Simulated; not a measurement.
# CuSiO3: parallel and opposed starts, part 3 of 3

Wanted: the moments of CuSiO3 and the energy of each order that was tried.

Plane-wave spin-polarised DFT; first run at PBE with U = 6 eV on Cu d; each input names its own settings.

So far, largest site moment (μB): step 2 (start 1: ferro ++) 0.705; step 6 (start 5: antiferro q=(0,1/2,0) +−−+) 0.697; step 7 (start 6: antiferro q=(0,1/2,1/2) +−−+) 0.697; step 8 (start 7: antiferro q=(0,1/2,1/2) +−+−) 0.699; step 9 (run 8 (ferro ++)) 0.705.

### 10. Start 9: antiferro q=(0,0,1/2) +−+−

Level of this step: PBE with U = 6 eV on Cu d; plane-wave spin-polarised DFT, collinear, default PAW files, self-consistent single point.

An open shell under U can end in several orbital states, so this order is run again from the occupation matrices of the lowest run so far.

Input file input.yaml:

```yaml
crystal:
  lattice:
    - [8.958139, 0.0, 0.0]
    - [0.0, 2.860253, 0.0]
    - [0.0, 0.0, 9.836472]
  atoms:
    - { symbol: Si, position: [0.75, 0.5, 0.4389295] }
    - { symbol: Si, position: [0.75, 0.5, 0.9389295] }
    - { symbol: Si, position: [0.25, 0.5, 0.0610705] }
    - { symbol: Si, position: [0.25, 0.5, 0.5610705] }
    - { symbol: Cu, position: [0.5, 0.0, 0.25], spin: 1.0 }
    - { symbol: Cu, position: [0.5, 0.0, 0.75], spin: -1.0 }
    - { symbol: Cu, position: [0.0, 0.0, 0.25], spin: 1.0 }
    - { symbol: Cu, position: [0.0, 0.0, 0.75], spin: -1.0 }
    - { symbol: O, position: [0.597254, 0.5, 0.3478285] }
    - { symbol: O, position: [0.597254, 0.5, 0.8478285] }
    - { symbol: O, position: [0.402746, 0.5, 0.1521715] }
    - { symbol: O, position: [0.402746, 0.5, 0.6521715] }
    - { symbol: O, position: [0.902746, 0.5, 0.3478285] }
    - { symbol: O, position: [0.902746, 0.5, 0.8478285] }
    - { symbol: O, position: [0.097254, 0.5, 0.1521715] }
    - { symbol: O, position: [0.097254, 0.5, 0.6521715] }
    - { symbol: O, position: [0.25, 0.0, 0.472616] }
    - { symbol: O, position: [0.25, 0.0, 0.972616] }
    - { symbol: O, position: [0.75, 0.0, 0.027384] }
    - { symbol: O, position: [0.75, 0.0, 0.527384] }
magnetization:
  spin_polarized: true
kpoints:
  mp_grid: { grid: [4, 10, 3] }
hamiltonian:
  xc: pbe
  hubbard:
    occupation_matrices:
      a2_more:
        matrix:
          - [0.9968, -0.0018, 0.0, -0.0016, 0.0]
          - [-0.0018, 0.9906, 0.0, -0.0051, 0.0]
          - [0.0, 0.0, 0.9935, 0.0, 0.0029]
          - [-0.0016, -0.0051, 0.0, 0.9939, 0.0]
          - [0.0, 0.0, 0.0029, 0.0, 0.9948]
      a2_less:
        matrix:
          - [0.9971, -0.0021, 0.0, -0.0018, 0.0]
          - [-0.0021, 0.9897, 0.0, -0.0058, 0.0]
          - [0.0, 0.0, 0.6466, 0.0, 0.3296]
          - [-0.0018, -0.0058, 0.0, 0.9936, 0.0]
          - [0.0, 0.0, 0.3296, 0.0, 0.688]
      a3_more:
        matrix:
          - [0.9968, 0.0018, 0.0, -0.0016, 0.0]
          - [0.0018, 0.9906, 0.0, 0.0051, 0.0]
          - [0.0, 0.0, 0.9935, 0.0, -0.0029]
          - [-0.0016, 0.0051, 0.0, 0.9939, 0.0]
          - [0.0, 0.0, -0.0029, 0.0, 0.9948]
      a3_less:
        matrix:
          - [0.9971, 0.0021, 0.0, -0.0018, 0.0]
          - [0.0021, 0.9897, 0.0, 0.0058, 0.0]
          - [0.0, 0.0, 0.6466, 0.0, -0.3296]
          - [-0.0018, 0.0058, 0.0, 0.9936, 0.0]
          - [0.0, 0.0, -0.3296, 0.0, 0.688]
    sites:
      - { site: 4, l: d, u_eff: 6.0, starting_ns: [{ spin: up, occupation_matrix: a2_more }, { spin: down, occupation_matrix: a2_less }] }
      - { site: 5, l: d, u_eff: 6.0, starting_ns: [{ spin: up, occupation_matrix: a2_less }, { spin: down, occupation_matrix: a2_more }] }
      - { site: 6, l: d, u_eff: 6.0, starting_ns: [{ spin: up, occupation_matrix: a3_more }, { spin: down, occupation_matrix: a3_less }] }
      - { site: 7, l: d, u_eff: 6.0, starting_ns: [{ spin: up, occupation_matrix: a3_less }, { spin: down, occupation_matrix: a3_more }] }
scf:
  occupations: { method: fermi_dirac, width: 0.02 }
  lower_state_search: "off"
checkpoint:
  write: ground.run
  compress: false
  write_wavefunctions: false
  write_every: 100000
```

Started as:

```sh
dft run input.yaml --threads 4 --pin off --max-ram 15360MiB --backend cpu --events-out ev --progress --plain --runs-dir out
```

Numbers of over 12 decimals in the logs are rounded to 6 here.

Log:

```text
[...]
Crystal: 20 atoms, lattice volume = 252.035 Å³
Basis set: ecut = 420 eV, 4933 PW (Γ)
Bands: 104, of which v1, the nominal top of the filled ones, is band 82 counted from 1 (81 counted from 0)
Symmetry: 8 space group operations
[...]
k-points: 36 of 120
[...]
Starting moments: Σ|m| = 4 μB on 4 of 20 sites
[...]
Free energy (F): -35856.270079 eV
[...]
Internal energy: -35856.270079 eV  (E = F + TS)
E sigma→0 (E₀):  -35856.270079 eV
Fermi energy:    6.276438 eV
[...]
--- Specified on-site occupations, and those of the state reported ---
  electrons in the specified blocks: 37.1384 specified, 37.1165 found
[...]
Occupation matrices written to <dir>
[key lines of the parts left out:]
SCF converged after 15 iterations
Magnetization: 0.0000 μB (82.0000 up, 82.0000 down)
```

The job ended after 23 s (4 threads of Arm Neoverse V1, shared host; peak memory 1.8 GiB; 91 s of CPU time).

The run ends antiferromagnetic, with moments up to 0.705 μB.

It ends on the same state as the earlier run of this order.

### 11. Ranking

Lowest of the starts tried; no proof of the ground state. Ranking, by row:

| typed order | final state | order kept | energy over the lowest (meV an atom) | energy (meV a magnetic atom) | largest moment (μB) | net moment (μB a cell) | atoms |
| --- | --- | --- | --- | --- | --- | --- | --- |
| antiferro q=(0,1/2,0) +--+ | antiferromagnetic | yes | 0 | 0 | 0.697 | 0 | 20 |
| antiferro q=(0,1/2,1/2) +--+ | antiferromagnetic | yes | 0.017 | 0.084 | 0.697 | 0 | 20 |
| antiferro q=(0,1/2,1/2) +-+- | antiferromagnetic | yes | 0.396 | 1.978 | 0.699 | 0 | 20 |
| ferro ++ | ferromagnetic | yes | 1.501 | 7.506 | 0.705 | 2 | 10 |
| antiferro q=(0,0,1/2) +-+- | antiferromagnetic | yes | 1.531 | 7.655 | 0.705 | 0 | 20 |

### 12. Against a Heisenberg model

Couplings from a run on the lowest state (constrained moments), for some of the shells:

| pair | distance (Å) | mean J (meV) | range within the shell (meV) |
| --- | --- | --- | --- |
| Cu–Cu | 2.86 | -1.57 | 0 |
| Cu–Cu | 4.48 | -0.460 | 0 |
| Cu–Cu | 4.92 | 1.9e-4 | 0 |
| Cu–Cu | 5.31 | 0.0117 | 0 |
| Cu–Cu | 5.69 | 0.00116 | 0 |
| Cu–Cu | 5.72 | -0.483 | 0 |
| Cu–Cu | 6.65 | 5.7e-4 | 0 |
| Cu–Cu | 7.24 | 0.00727 | 0 |

With E = −Σ J e·e over ordered pairs, summed pair by pair out to 10.86 Å, the orders cost (meV a magnetic atom):

| typed order | self-consistent | from the couplings |
| --- | --- | --- |
| antiferro q=(0,1/2,0) +--+ | 0.0 | 0.0 |
| antiferro q=(0,1/2,1/2) +--+ | 0.1 | 0.1 |
| antiferro q=(0,1/2,1/2) +-+- | 2.0 | 2.0 |
| ferro ++ | 7.5 | 8.3 |
| antiferro q=(0,0,1/2) +-+- | 7.7 | 8.5 |

### 13. Summary of results

* lowest state found: antiferromagnetic (typed antiferro q=(0,1/2,0) +−−+)
* largest site moment in that state: 0.697 μB
* net moment a cell in that state: 0 μB
* next state: antiferromagnetic, 0.0840 meV a magnetic atom higher

**Reading.** Of the runs that finished, the antiferromagnetic state from the start «antiferro q=(0,1/2,0) +−−+» lies lowest, with moments up to 0.697 μB, 0.084 meV a magnetic atom below the next, another antiferromagnetic state. The two lowest states lie so close that the mesh, the functional or spin–orbit coupling could swap them. The moments on Cu change by no more than 2 % between the orders, so they keep their size. The couplings rank the orders as the self-consistent runs do; the largest miss is 0.817 meV, on an order at 7.51 meV.

Caveats: The k meshes of the cells are not all equivalent, which blurs small differences. Only the starts of this study were tried; further patterns, canted and longer-period orders are not in the ranking. The cell is a computed entry of a database, at its computed volume; whether it is the phase that this substance takes at low temperature was not checked, so the results belong to this structure alone. The program's own search for lower states was off in the run that this rests on.

[Logs and program files are shortened in this print: banners, set-up blocks, solver, clock and traceback lines can be left out without a mark of their own.]

[Logs are printed without paths, hosts, clocks, repeated set-up lines and the standing remarks that a program may print on its own settings, such as how far it seeks lower states.]

[Hosts, paths, dates, database ids (printed as entryN), source tags and the programs' standing remarks are cut or masked in the printed files.]

[Where a cell is said to come from a database of computed structures, the database is the Materials Project.]
